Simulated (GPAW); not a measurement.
**Angle-resolved view of bilayer GaS**

Aim: the bands that angle-resolved photoemission would see on bilayer GaS, and the vacuum level.

Main program and level: GPAW 26.7.0; DFT, PBEsol, PAW datasets of GPAW, plane waves, scalar-relativistic.

## (1) Starting point

The structure is hexagonal, space group P6_3/mmc (No. 194). The conventional cell has a = 3.585 Å, b = 3.585 Å, c = 15.500 Å, α = 90.00°, β = 90.00°, γ = 120.00°. Nearest to Ga lie 3 S at 2.34 Å and 1 Ga at 2.48 Å. S has 3 Ga at 2.34 Å nearest. Farther neighbours and most contacts between anions are not listed.

Coordinates:

```xyz
8
Lattice="3.5850 0.0000 0.0000 -1.7925 3.1047 0.0000 0.0000 0.0000 15.5000" Properties=species:S:1:pos:R:3 pbc="T T T"
Ga    1.7925    1.0349   12.8650
Ga    0.0000    2.0698    5.1150
Ga    1.7925    1.0349   10.3850
Ga    0.0000    2.0698    2.6350
S     1.7925    1.0349    6.2000
S     0.0000    2.0698   13.9500
S     1.7925    1.0349    1.5500
S     0.0000    2.0698    9.3000
```

## (2) The crystal that the slab is cut from

The crystal itself, as given and without relaxation, is the reference for what the surface changes.

run.py

```python
import json
import numpy as np
from ase import Atoms
from ase.parallel import paropen
from gpaw import GPAW, PW, FermiDirac, Mixer, MixerDif, setup_paths

setup_paths.insert(0, '.')
atoms = Atoms(['Ga', 'Ga', 'Ga', 'Ga', 'S', 'S', 'S', 'S'],
              cell=[[3.585, 0.0, 0.0], [-1.7925, 3.104701, 0.0], [0.0, 0.0, 15.5]],
              scaled_positions=[[0.666667, 0.333333, 0.83], [0.333333, 0.666667, 0.33], [0.666667, 0.333333, 0.67], [0.333333, 0.666667, 0.17], [0.666667, 0.333333, 0.4], [0.333333, 0.666667, 0.9], [0.666667, 0.333333, 0.1], [0.333333, 0.666667, 0.6]],
              pbc=(True, True, True))
params = dict(mode=PW(420),
              xc='PBEsol',
              kpts={'size': (12, 12, 2), 'gamma': True},
              occupations=FermiDirac(0.02),
              nbands=-12,
              maxiter=200,
              txt='gs.txt')
atoms.calc = calc = GPAW(**params)
atoms.get_potential_energy()
ef = calc.get_fermi_level()
nk, ns = len(calc.get_ibz_k_points()), calc.get_number_of_spins()
out = dict(free=atoms.get_potential_energy(force_consistent=True), ef=ef, nel=calc.get_number_of_electrons(), cell=atoms.cell[:], frac=atoms.get_scaled_positions(wrap=False),
           eig=[[calc.get_eigenvalues(k, s) for k in range(nk)] for s in range(ns)], forces=atoms.get_forces(apply_constraint=False))
out['site_potential'] = calc.get_atomic_electrostatic_potentials()
dense = calc.fixed_density(kpts={'size': (12, 12, 2), 'gamma': True}, txt='dos.txt')
out['eig_dense'] = [[dense.get_eigenvalues(k, s) for k in range(len(dense.get_ibz_k_points()))] for s in range(ns)]
dos = dense.dos(shift_fermi_level=False)
e = ef + np.arange(-30, 12, 0.05)
out['e'], out['dos'] = e - ef, dos.raw_dos(e, width=0.1)
with paropen('out.json', 'w') as f:
    json.dump(out, f, default=lambda a: a.tolist())
```

Run with:

```
$ gpaw-setup -f PBEsol Ga > setup.log
$ gpaw-setup -f PBEsol S > setup.log
$ OMP_NUM_THREADS=1 mpirun -n 4 gpaw python run.py > run.log
```

Numbers of over 12 decimals in the logs are rounded to 6 here.

What it wrote:

```text
__  _  _
 | _ |_)|_||  |
 |__||  | ||/\| - 26.7.0

units:  Angstrom and eV
cores:  4
OpenMP: True

Versions:

Paths:

Git-hashes:

OMP_NUM_THREADS: 1

Environment variables:
  GPAW_CPUPY:          False
  GPAW_DEBUG:          False
  GPAW_MPI_BACKEND:    cgpaw
  GPAW_MPI_OPTIONS:    None
  GPAW_NO_C_EXTENSION: False
  GPAW_NO_GPU_MPI:     False
  GPAW_TRACE:          False
  GPAW_USE_GPUS:       False

Input parameters:
  mode=PW(ecut=420.0),
  kpts=MonkhorstPack(size=(12, 12, 2), gamma=True),
  maxiter=200,
  nbands=-12,
  occupations=Occupations(name='fermi-dirac', width=0.02, fixmagmom=False),
  xc=XC(name='PBEsol')

Diagonalizing LCAO Hamiltonian
Converting LCAO to pw mode

        S

           Ga

        S  Ga

        Ga S

        Ga

           S

Atoms  # Å, Bohr magnetons
|   | symbol |         x |        y |         z |    initial magnetic moments |
|---|--------|-----------|----------|-----------|-----------------------------|
| 0 |     Ga |  1.792502 | 1.034899 | 12.865000 | ( 0.0000,  0.0000,  0.0000) |
| 1 |     Ga | -0.000002 | 2.069802 |  5.115000 | ( 0.0000,  0.0000,  0.0000) |
| 2 |     Ga |  1.792502 | 1.034899 | 10.385000 | ( 0.0000,  0.0000,  0.0000) |
| 3 |     Ga | -0.000002 | 2.069802 |  2.635000 | ( 0.0000,  0.0000,  0.0000) |
| 4 |      S |  1.792502 | 1.034899 |  6.200000 | ( 0.0000,  0.0000,  0.0000) |
| 5 |      S | -0.000002 | 2.069802 | 13.950000 | ( 0.0000,  0.0000,  0.0000) |
| 6 |      S |  1.792502 | 1.034899 |  1.550000 | ( 0.0000,  0.0000,  0.0000) |
| 7 |      S | -0.000002 | 2.069802 |  9.300000 | ( 0.0000,  0.0000,  0.0000) |

Unit cell  # Å
| periodic |         x |        y |         z |   lengths |     angles |
|----------|-----------|----------|-----------|-----------|------------|
|      yes |  3.585000 | 0.000000 |  0.000000 |  3.585000 |  90.000000 |
|      yes | -1.792500 | 3.104701 |  0.000000 |  3.585000 |  90.000000 |
|      yes |  0.000000 | 0.000000 | 15.500000 | 15.500000 | 120.000001 |

Number of symmetries: 2
Symmetry operations  # r_c * U_cc + t_c -> r_c
|   | kind |            matrix            |
|---|------|------------------------------|
| 0 |  E   |  1, 0, 0,  0, 1, 0,  0, 0, 1 |
| 1 |  i   | -1, 0, 0,  0,-1, 0,  0, 0,-1 |

BZ-sampling:
  Number of BZ points: 288
  Number of IBZ points: 148

  Monkhorst-Pack size: [12, 12, 2]
  Monkhorst-Pack shift: [0.041667, 0.041667, 0.25]

K-points  # in reciprocal-cell coordinates
|     |                                coordinates |     weight |
|-----|--------------------------------------------|------------|
|   0 | ( -0.00000000,  -0.00000000,   0.00000000) | 0.00347222 |
|   1 | ( -0.00000000,  -0.00000000,   0.50000000) | 0.00347222 |
|   2 | ( -0.00000000,   0.08333333,   0.00000000) | 0.00694444 |
|   3 | ( -0.00000000,   0.08333333,   0.50000000) | 0.00694444 |
|   4 | ( -0.00000000,   0.16666667,   0.00000000) | 0.00694444 |
|   5 | ( -0.00000000,   0.16666667,   0.50000000) | 0.00694444 |
|   6 | ( -0.00000000,   0.25000000,   0.00000000) | 0.00694444 |
|   7 | ( -0.00000000,   0.25000000,   0.50000000) | 0.00694444 |
|   8 | ( -0.00000000,   0.33333333,   0.00000000) | 0.00694444 |
|   9 | ( -0.00000000,   0.33333333,   0.50000000) | 0.00694444 |
| ... |                                            |            |
| 147 | (  0.50000000,   0.50000000,   0.50000000) | 0.00347222 |

Plane wave coefficients: 3420
Cutoff: 420.0 eV

Spin-components: 1 (collinear spins)
Bands:           30
Projectors:      40
Spin-degeneracy: 2
Datatype:        complex128

  Storage: CPU
  Wave functions: 236_776_320 bytes (59_194_080 per core)
  Projectors: 213_098_688 bytes (53_274_672 per core)

Parallelization:
  kpt:    4
  domain: 1
  band:   1

Density:
  Valence electrons: 36.0
  Components: 1
  Grid points: [18 18 75]
  Charge: 0.0  # |e|

Potential:
  Grid points: [18 18 75]

species:
  Ga:
    name:    Gallium
    Z:       31.0
    valence: 3
    core:    28
    charge:  0.0  # [|e|]
    compensation charges:
      type: gauss
      rc: 0.37  # [Å]
      lmax: 2
    cutoffs:
      filter: 2.06  # [Å]
      core: 4.17  # [Å]
    projectors
    | kind |    occ | energy [eV] | rcut [Å] |
    |------|--------|-------------|----------|
    |   4s |  2.000 |      -8.959 |    1.164 |
    |   4p |  1.000 |      -2.572 |    1.164 |
    |    s |        |      18.252 |    1.164 |
    |    p |        |      24.640 |    1.164 |
    |    d |        |       0.000 |    1.164 |

    Using partial waves for Ga as LCAO basis

  S:
    name:    Sulfur
    Z:       16.0
    valence: 6
    core:    10
    charge:  0.0  # [|e|]
    compensation charges:
      type: gauss
      rc: 0.24  # [Å]
      lmax: 2
    cutoffs:
      filter: 1.77  # [Å]
      core: 1.66  # [Å]
    projectors
    | kind |    occ | energy [eV] | rcut [Å] |
    |------|--------|-------------|----------|
    |   3s |  2.000 |     -17.192 |    0.974 |
    |   3p |  4.000 |      -6.978 |    0.979 |
    |    s |        |      10.020 |    0.974 |
    |    p |        |      20.234 |    0.979 |
    |    d |        |       0.000 |    0.900 |

    Using partial waves for S as LCAO basis

Reference energy: -254738.538894  # eV

eigensolver:
  PPCG
  Converge bands: occupied
  niter=2

density mixing:
  MSR1-Mixer
  Pratt-step length: 0.05
  Maximum mixing coefficient: 0.75
  Old densities: 10
  SVD Regularization: 0.005
  Good broyden scale: 1.0
  Trust region scale: 1.0
  Backstep threshold: 4.0
  History deletion threshold: 6.0
  Fourier metric: weight=20.0, sigma=0.015

occupation numbers:
  Fermi-Dirac:
    width: 0.0200  # eV

poisson solver:
  ecut: 3360.0  # eV

xc functional:
  name: PBEsol with 2 nearest neighbor stencil

Initialization done in: 3.995 s

convergence criteria:
- Maximum [total energy] change in last 3 cyles: 0.0005 eV / valence electron
- Maximum integral of absolute [dens]ity change: 0.0001 electrons / valence electron
- Maximum integral of absolute [eigenst]ate change: 4e-08 eV^2 / valence electron
maximum number of iterations: 200

SCF iterations
|iter     |     time |      energy | eigst |  dens |
|---------|----------|-------------|-------|-------|
|iter:   1|       0s |  -36.570765 | -0.21 |       |
|iter:   2|       8s |  -36.464402 | -1.83 | -0.94 |
|iter:   3|      15s |  -36.049661 | -1.62 | -0.98 |
|iter:   4|      22s |  -35.931061 | -2.07 | -1.36 |
|iter:   5|      30s |  -35.921828 | -3.14 | -1.75 |
|iter:   6|      37s |  -35.918424c| -3.72 | -2.07 |
|iter:   7|      44s |  -35.918447c| -5.03 | -2.80 |
|iter:   8|      52s |  -35.918496c| -5.89 | -3.48 |
|iter:   9|      59s |  -35.918447c| -6.23 | -3.39 |
|iter:  10|      66s |  -35.918448c| -7.53c| -4.04c|

Converged in 10 steps
SCF loop duration: 72.619 s (7.262 s/step)
Energy contributions relative to reference atoms: (reference = -254738.538894)

Energy contributions:
  Kinetic:          76.056248
  Coulomb:         -68.722186
  Zero:              0.239007
  External:          0.000000
  Xc:              -43.491517
  Entropy:          -0.000000
  Spinorbit:         0.000000
  ----------------------------
  Free energy:     -35.918448
  Extrapolated:    -35.918448

dipole moment: (-0.000052, -0.000090, -0.000450)  # |e|*Ang

Fermi level: 4.991
Eigenvalues  # (at kpt = [-0.000, -0.000, 0.000])
| band index |      eig [eV] | occ [0-2] |
|------------|---------------|-----------|
|          0 |        -9.872 |     2.000 |
|        ... |               |           |
|         10 |         2.839 |     2.000 |
|         11 |         2.839 |     2.000 |
|         12 |         2.861 |     2.000 |
|         13 |         2.861 |     2.000 |
|         14 |         2.911 |     2.000 |
|         15 |         2.953 |     2.000 |
|         16 |         2.953 |     2.000 |
|         17 |         4.416 |     2.000 |
|         18 |         5.974 |     0.000 |
|         19 |         6.686 |     0.000 |
|         20 |         7.133 |     0.000 |
|         21 |         7.348 |     0.000 |
|         22 |         9.003 |     0.000 |
|         23 |         9.003 |     0.000 |
|         24 |         9.124 |     0.000 |
|         25 |         9.124 |     0.000 |
|        ... |               |           |
|         29 |        10.289 |     0.000 |

Gap: 1.453 eV
Transition (v -> c):
  (s=0, k=0, n=17, [-0.00, -0.00, 0.00]) -> (s=0, k=146, n=18, [0.50, 0.50, 0.00])
Direct/indirect transitions are different
Direct gap: 1.558 eV
Transition at: (s=0, k=0, n=17, [-0.00, -0.00, 0.00])

Forces  # eV/Ang
|        x |        y |        z |
|----------|----------|----------|
| -0.00003 |  0.00002 | -0.37188 |  # Ga   0
|  0.00003 | -0.00002 | -0.37179 |  # Ga   1
| -0.00003 |  0.00002 |  0.37179 |  # Ga   2
|  0.00003 | -0.00002 |  0.37188 |  # Ga   3
| -0.00003 |  0.00002 |  0.11082 |  # S    4
|  0.00003 | -0.00002 |  0.10729 |  # S    5
| -0.00003 |  0.00002 | -0.10729 |  # S    6
|  0.00003 | -0.00002 | -0.11082 |  # S    7

Force computation time: 0.763  # s

timing:  # [seconds]
  Total:  117.421  # ━━━━━━━━━━━━━━━━━━━━━━━━━━━━━━━━━━━━━━━━━━━━━━━━━━━━━━━━
  Init:     3.446  # ━╸
  SCF:     72.619  # ━━━━━━━━━━━━━━━━━━━━━━━━━━━━━━━━━━╸
  Forces:   0.763  # ╸

Max RSS: 429.160  # MiB
```

Wall time 2 min (4 MPI ranks of Intel Xeon Platinum 8259CL at 2.50GHz (Skylake/Cascade Lake), shared host).

Numbers from this step:

```
free energy       : -35.92 eV
Fermi energy      : 4.991 eV
gap on the k-mesh : 1.453 eV
```

The DOS has structure finer than the step of the table below, so its rows give means over 0.5 eV, whole bins alone (the curve runs from -15.5 to 4.62 eV). Peaks (eV: height): -12.68: 8.98, -6.58: 8.87, -4.18: 7.55, -2.98: 8.79, -2.48: 8.63, 2.82: 6.45, 4.22: 7.88.

Table of DOS by E, zero at the valence-band maximum; means over each step:

| E (eV) | DOS (states/eV/cell) |
| --- | --- |
| -15.0 | 0 |
| -14.5 | 0.0944 |
| -14.0 | 1.98 |
| -13.5 | 3.44 |
| -13.0 | 5.44 |
| -12.5 | 5.04 |
| -12.0 | 0.00769 |
| -11.5 | 0 |
| -11.0 | 0 |
| -10.5 | 0 |
| -10.0 | 0 |
| -9.5 | 0 |
| -9.0 | 0 |
| -8.5 | 0 |
| -8.0 | 0.0104 |
| -7.5 | 2.54 |
| -7.0 | 3.19 |
| -6.5 | 5.68 |
| -6.0 | 1.38 |
| -5.5 | 0.861 |
| -5.0 | 1.13 |
| -4.5 | 4.22 |
| -4.0 | 5.14 |
| -3.5 | 4.82 |
| -3.0 | 7.44 |
| -2.5 | 7.52 |
| -2.0 | 5.00 |
| -1.5 | 3.20 |
| -1.0 | 2.42 |
| -0.5 | 1.21 |
| 0.0 | 0.224 |
| 0.5 | 0 |
| 1.0 | 0.00133 |
| 1.5 | 0.614 |
| 2.0 | 3.65 |
| 2.5 | 4.99 |
| 3.0 | 5.69 |
| 3.5 | 1.28 |
| 4.0 | 4.42 |

(Continued in part 2 of 4.)

[Logs are printed without paths, hosts, clocks, repeated set-up lines and the standing remarks that a program may print on its own settings, such as how far it seeks lower states.]

[Hosts, paths, dates, database ids (printed as entryN), source tags and the programs' standing remarks are cut or masked in the printed files.]

[Maps of the electrostatic potential energy from the unnamed code leave out the sawtooth potential of an applied field or a dipole correction, so their vacuum need not be flat; work functions include it.]
